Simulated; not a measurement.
# Si_N (+1) in a 72-atom cell of AlN (P6_3mc), part 2 of 2

How does the lattice of AlN (P6_3mc) respond to Si_N at charge +1, and which states lie at the filling edge? The model is a cell of 72 host atoms with 1 N taken out and 1 Si put in.

Plane-wave PAW DFT, r2SCAN; relaxation and single points of a defect supercell at fixed charge in a uniform background.

So far: The starting structure; Geometry, r2SCAN.

## Step 2: Geometry, r2SCAN (continued)

Level of this step: plane-wave PAW DFT, r2SCAN; relaxation of all atoms of a defect supercell at fixed charge in a uniform background; PAW set soft_1.

Relaxation path:

| step | energy less that of the first step (eV) | largest force component (eV/Å) |
| --- | --- | --- |
| 1 | 0.0000 | 12.1638 |
| 2 | -6.8791 | 4.6910 |
| 3 | -9.1424 | 1.0913 |
| 4 | -9.2693 | 0.7646 |
| 5 | -9.3224 | 0.2929 |
| 6 | -9.3328 | 0.1758 |
| 7 | -9.3432 | 0.1375 |
| 8 | -9.3376 | 0.2051 |
| 9 | -9.3462 | 0.0472 |
| 10 | -9.3476 | 0.0466 |
| 11 | -9.3482 | 0.0320 |
| 12 | -9.3486 | 0.0185 |
| 13 | -9.3486 | 0.0185 |

Relaxation step 8 was tried and not accepted.

The atoms that moved most (Å, from the sites as typed, ahead of the random displacement, the mean shift of all atoms taken out):

```csv
atom,dx,dy,dz,length
Al33,0.002,-0.029,-0.689,0.690
Al58,0.204,0.193,0.145,0.316
Al34,-0.225,0.156,0.153,0.314
Al26,-0.041,-0.276,0.109,0.300
Si35,0.033,-0.012,-0.205,0.208
N28,0.002,-0.091,-0.118,0.149
Al30,0.000,-0.102,-0.097,0.141
Al62,0.076,0.043,-0.083,0.120
```

The largest force component ends at 0.0185 eV/Å, within the tolerance of 0.02 eV/Å. The energy fell by 9.35 eV, counted from the randomly displaced start.

Neighbours of Si35 at the end:

```
atom  distance (Å)
Al26         2.248
Al58         2.251
Al34         2.305
Al33         2.385
 N60         2.996
 N36         3.021
 N28         3.046
 N59         3.098
 N27         3.122
```

## Step 3: Levels and charges at this geometry

Defect states can disperse in a cell of this size, so the energy is taken again at a 2×2×2 shifted mesh, on the relaxed structure. This run also reports how far each state near the gap is spread, and the spin density at the nuclei.

The sampling is now a 2×2×2 shifted mesh.

The input, qp1_M2.point/input.yaml:

```yaml
crystal:
  checkpoint: "../qp1_M2.relax.run"
  host: checkpoint
total_charge: 1
basis:
  ecutwfc: 500
  xc_grid: 2
hamiltonian:
  xc: r2scan
  pseudopotentials: { kind: paw, paw: { folder: soft_1 } }
kpoints:
  mp_grid: { grid: [2, 2, 2], shift: [0.5, 0.5, 0.5] }
magnetization:
  spin_polarized: true
  initial_magnetization: 2
  spin_locking: { lock_magnetization: hard }
scf:
  occupations: { method: fermi_dirac, width: 0.01 }
  max_iter: 60
output:
  forces: true
  eigenvalues: true
  charged_corrections:
    epsilon: [4.49, 4.49, 4.72]
    static_epsilon: [8.15, 8.15, 9.65]
    defect_position: [0.555556, 0.444444, 0.440398]
  eigenstates: { localisation: true }
  populations: true
  efg: {}
checkpoint:
  read: "../qp1_M2.relax.run"
  write: "../qp1_M2.point.run"
  compress: false
  write_wavefunctions: false
  write_every: 100000
```

Command:

```bash
$ dft run input.yaml --threads 4 --pin off --max-ram 7536MiB --backend cpu --events-out ev --progress --plain --runs-dir out
```

Numbers of over 12 decimals in the logs are rounded to 6 here.

What it wrote:

```text
[...]
crystal.checkpoint: the structure is that of <dir>, a `relax` run, at its step 13: its result, under r2scan at a charge of 1 e; 72 atoms read, 0 with a starting moment; crystal.structure_sha256 for this input is
[...]
Crystal: 72 atoms, lattice volume = 748.907 Å³
Basis set: ecut = 500 eV, 18913 PW (Γ), exchange–correlation on 144×144×150 points (8 copies of the dense FFT grid, shifted against one another)
Bands: 216, of which v1, the nominal top of the filled ones, is band 143 counted from 1 (142 counted from 0)
Symmetry: 1 space group operations
[...]
k-points: 4 of 8 (time reversal used)
[...]
Stability of the state it starts from, as read at its close in the collinear treatment: not read, because the mixer in use, unlike msr1, does not test its closes by its own steps (another_mixer); its run was given moments
Starting moments: Σ|m| = 2 μB on 72 of 72 sites; this step starts from the density that it was given
[...]
SCF iter  12: F=-33679.183991 eV  HF=-33679.183991 eV  |F-HF|=6.20e-9  |Δ(HF+E_count)|=   1.81e-8  Δρ=1.12e-6 (↑9.24e-7 ↓1.12e-6)  dr2=3.08e-8  dr2_τ=8.27e-11  dr2_m=5.15e-10  M=2.000 μB ∫|m|=2.198 μB  ethr=2.30e-11  ⟨swp⟩=4.0  Hψ=4482  notcnv=0
SCF 1 converged in 12 iterations: F = -33679.183991 eV  dr2 = 3.08e-8
[...]
this state was not tested for a lower state beside it, because the mixer in use, unlike msr1, does not test its closes by its own steps (another_mixer; see scf.mixing.algorithm and scf.lower_state_search)
SCF converged after 12 iterations
Magnetization: 2.0000 μB (144.0000 up, 142.0000 down)
Absolute magnetization: 2.2042 μB (∫|ρ↑−ρ↓|, with the PAW one-centre terms)
[...]
Per-site moments (μB) at R_I (Å): [(-0.000117131, 0.777382), (-0.000189683, 0.775804), (0.00480787, 0.756909), [... 69 left out ...]
Free energy (F): -33679.183991 eV
[...]
Internal energy: -33679.183991 eV  (E = F + TS)
E sigma→0 (E₀):  -33679.183991 eV
Fermi energy:    9.153156 (↑ 10.515357, ↓ 9.153156) eV
[...]
--- Forces (eV/Å), atoms counted from 1 ---
  atom   1  Al     0.06012151    -0.00058093    -0.09334948
  atom   2  Al    -0.07586674     0.02122209    -0.00869427
  [... 8 atoms left out ...]
  atom  11  N      0.07875160    -0.03616620     0.01889461
  [... 14 atoms left out ...]
  atom  26  Al     0.10565884    -0.06332526    -0.09791524
  atom  27  N      0.05385288    -0.06048355     0.05031448
  [... 5 atoms left out ...]
  atom  33  Al     0.00020474    -0.13698618     0.08132323
  atom  34  Al     0.09595791     0.11379851    -0.01372193
  atom  35  Si    -0.06043942     0.03440014    -0.07436686
  [... 1 atom left out ...]
  atom  37  Al     0.02317593     0.02233854    -0.02857658
  [... 2 atoms left out ...]
  atom  40  N     -0.08649425     0.01557256     0.07876151
  [... 17 atoms left out ...]
  atom  58  Al    -0.04451093     0.04288193     0.13837504
  atom  59  N     -0.02586169    -0.01018111     0.01352810
  [... 13 atoms left out ...]
  max |Σ_I F_I| component: 3.12e-2 eV/Å
--- PAW observables at the nuclei: V_zz in 10²¹ V/m², potentials from the cell's mean, atoms counted from 1 ---
  [... 20 lines on atoms farther from the defect left out ...]
  atom  11  N  V_zz =    +0.644523   η = 0.2237   by run symmetry: allowed
            electrostatic potential = -516.646346 V   contact ρ = 1411.207193 e/Å³   contact ρ_s (e/Å³): all electrons +0.286956, valence +0.354911
  [... 28 lines on atoms farther from the defect left out ...]
  atom  26  Al V_zz =    -1.388415   η = 0.7670   by run symmetry: allowed
[...]
atom  27  N  V_zz =    -1.026912   η = 0.7575   by run symmetry: allowed
[...]
atom  33  Al V_zz =    +4.660103   η = 0.1122   by run symmetry: allowed
[...]
atom  34  Al V_zz =    +3.526939   η = 0.1731   by run symmetry: allowed
[...]
atom  35  Si V_zz =   -12.328723   η = 0.0740   by run symmetry: allowed
[...]
atom  37  Al V_zz =    +2.198402   η = 0.0887   by run symmetry: allowed
[...]
atom  40  N  V_zz =    +0.632635   η = 0.1728   by run symmetry: allowed
[...]
atom  58  Al V_zz =    -1.313334   η = 0.9600   by run symmetry: allowed
[...]
atom  59  N  V_zz =    +0.677365   η = 0.2409   by run symmetry: allowed
[...]
F Makov-Payne    = n/a  (the rows are of the electrons' constant alone; dft place-levels tells what screens the charge)
[...]
--- Band table (eV; the first three rows and the last of 8) ---
[...]
[... further k-points left out ...]
--- Löwdin populations: 72 sites ---
  site symbol       q [e]    m [muB]
     0     Al      1.8365    -0.0012
     1     Al      1.8362    -0.0023
  [... 8 atoms left out ...]
    10      N      6.0470     0.0652
  [... 14 atoms left out ...]
    25     Al      2.0268     0.0292
    26      N      6.0521     0.0410
  [... 5 atoms left out ...]
    32     Al      1.9669     0.0470
    33     Al      1.9823     0.1115
    34     Si      4.2519     1.1170
  [... 1 atom left out ...]
    36     Al      1.8430    -0.0046
  [... 2 atoms left out ...]
    39      N      6.0489     0.0421
  [... 17 atoms left out ...]
    57     Al      2.0244     0.0314
    58      N      6.0430     0.0686
  [... 13 atoms left out ...]
  spilling = 0.008521 (of n_electrons = 286.000000)
```

The job ended after 4 min (4 threads of Arm Neoverse V1, shared host; peak memory 4.6 GiB; 16 min of CPU time).

In the SCF lines HF is the Harris–Foulkes energy and dr2 the Hartree energy of the density residual, in eV; the loop may stop once dr2 is under the threshold and the program's other checks hold. Hψ counts applications of the Hamiltonian.

Under r2SCAN at a 2×2×2 shifted mesh the largest force component on this structure is 0.15 eV/Å, so it isn't at rest in these settings.

States next to the filling edge at the first k-point, on the run's own zero (eigenstates.tsv). The participation number counts the atoms that a state is spread over, of 72; bands count from 0.

```csv
spin,band,energy (eV),occupation,participation,largest share on,share
down,136,6.423,1.00,37.9,N44,0.05
down,137,6.525,1.00,43.0,N39,0.04
down,138,6.589,1.00,37.1,N44,0.06
down,139,6.668,1.00,36.9,N12,0.05
down,140,6.757,1.00,38.5,N51,0.05
down,141,8.537,1.00,5.4,Si35,0.39
down,142,9.441,0.00,5.5,Si35,0.39
down,143,9.534,0.00,5.3,Si35,0.40
down,144,12.662,0.00,39.7,Al58,0.05
down,145,12.887,0.00,56.1,Al34,0.05
down,146,13.044,0.00,46.9,Al26,0.07
up,138,6.564,1.00,36.1,N44,0.05
up,139,6.645,1.00,36.6,N12,0.05
up,140,6.738,1.00,37.1,N51,0.06
up,141,7.981,1.00,6.1,Si35,0.36
up,142,8.101,1.00,6.3,Si35,0.36
up,143,8.281,1.00,5.8,Si35,0.38
up,144,12.633,0.00,40.3,Al26,0.05
up,145,12.812,0.00,50.4,Al34,0.06
up,146,12.973,0.00,51.0,Al58,0.06
up,147,13.054,0.00,59.5,Al34,0.04
up,148,13.134,0.00,57.2,Al26,0.05
```

Under r2SCAN at the first k-point of a 2×2×2 shifted mesh, the highest filled state is spin down, spread over 5 of 72 atoms, and the lowest empty one, 0.90 eV above it, is spin down, spread over 5 of 72 atoms.

Valence electrons by atom (Löwdin), nearest atoms first, with the excess over far atoms of the same element, which can also hold differences between inequivalent host sites (the log counts sites from 0):

```csv
atom,distance from the centre (Å),electrons,excess
Si35,0.21,4.252,-
Al26,2.19,2.027,0.171
Al34,2.19,1.982,0.127
Al58,2.20,2.024,0.169
Al33,2.59,1.967,0.112
Al37,3.08,1.843,-0.012
N11,3.13,6.047,-0.017
N59,3.13,6.043,-0.021
```

The largest moments in the atoms' spheres: Si35 0.41, N60 0.08, N36 0.07, N59 0.06, N11 0.05, N28 0.04 μB.

Contact couplings A = (2/3) μ0 ge μB gN μN ρs / (2S h), for each element's most abundant magnetic isotope:

| atom | isotope | distance from the centre (Å) | contact spin density (e/Å³) | A (MHz) |
| --- | --- | --- | --- | --- |
| Si35 | 29Si | 0.21 | 1.08 | -71.3 |
| Al34 | 27Al | 2.19 | 0.744 | 64.2 |
| Al58 | 27Al | 2.20 | 0.201 | 17.3 |
| Al10 | 27Al | 4.78 | 0.182 | 15.7 |
| Al26 | 27Al | 2.19 | 0.174 | 15.0 |
| N60 | 14N | 3.18 | 0.383 | 9.2 |
| N36 | 14N | 3.16 | 0.366 | 8.8 |
| Al42 | 27Al | 4.78 | 0.0956 | 8.3 |
| N59 | 14N | 3.13 | 0.312 | 7.5 |
| Al62 | 27Al | 4.86 | 0.0833 | 7.2 |

From the caveats of place-levels on the r2SCAN run of this state at a 2×2×2 shifted mesh, each cut to its opening words:

- charge +1 (2 μB): its displacements don't fall off away from the defect: farther atoms stand 0.029 Å off the host's places
- charge +1 (2 μB): flagged: stability check not made

## Step 4: Summary of results

```yaml
charge: +1
total_moment: 2.00 μB, locked in the input
energy_gained_in_the_first_finished_relaxation_of_this_state_as_set_up: 9.35 eV, from the randomly displaced start
largest_displacement_from_the_ideal_sites: 0.69 Å
neighbours_of_si35: Al 2.25, Al 2.25, Al 2.30, Al 2.38, N 3.00, N 3.02, N 3.05 Å
correction_by_place_levels_image_charge_and_alignment_r2scan: 0.36 eV
move_of_si35_off_its_site: 0.21 Å
highest_filled_state_at_the_first_k_point: spin down, spread over 5 of 72 atoms
lowest_empty_state_at_the_first_k_point: 0.90 eV above it, spin down, spread over 5 of 72 atoms
largest_contact_hyperfine_coupling: -71 MHz (29Si, Si35)
```

What this shows: At charge +1 the cell relaxes by 9.35 eV from its start (a figure that depends in part on that start) in its first finished relaxation; after the last one (r2SCAN) atoms stand up to 0.69 Å from the ideal sites; at the first k-point the highest filled state is spread over 5 of 72 atoms and the lowest empty one lies 0.90 eV above it. place-levels (r2SCAN) holds charge +1 at 2 μB (lowest) and 0 μB (0.38 eV over the lowest), and puts (+1/0) at 1.70 eV above the valence top, with a gap of 4.88 eV. The energy fell by 9.349 eV from the randomly displaced start; against the sites as typed, Al33 ends farthest off, by 0.69 Å, once the mean shift is taken out. Against a neutral run at the same places, place-levels reads the difference in charge as narrow (1.52 Å where it is widest against the cell, wide from 1.72 Å); the carrier so read can be that of either run. What this leaves open: r2SCAN makes the gap too small and tends to spread out bound carriers; force components of up to 0.15 eV/Å remain in a run at the final settings.

[Logs are printed without paths, hosts, clocks, repeated set-up lines and the standing remarks that a program may print on its own settings, such as how far it seeks lower states.]

[Hosts, paths, dates, database ids (printed as entryN), source tags and the programs' standing remarks are cut or masked in the printed files.]

[A defect's name tells the site on which it was built; relaxed atoms can leave that site.]

[For some hosts the program warned that the k-mesh of the response run may be too coarse for force constants and the static dielectric constant; such warnings are not shown here.]
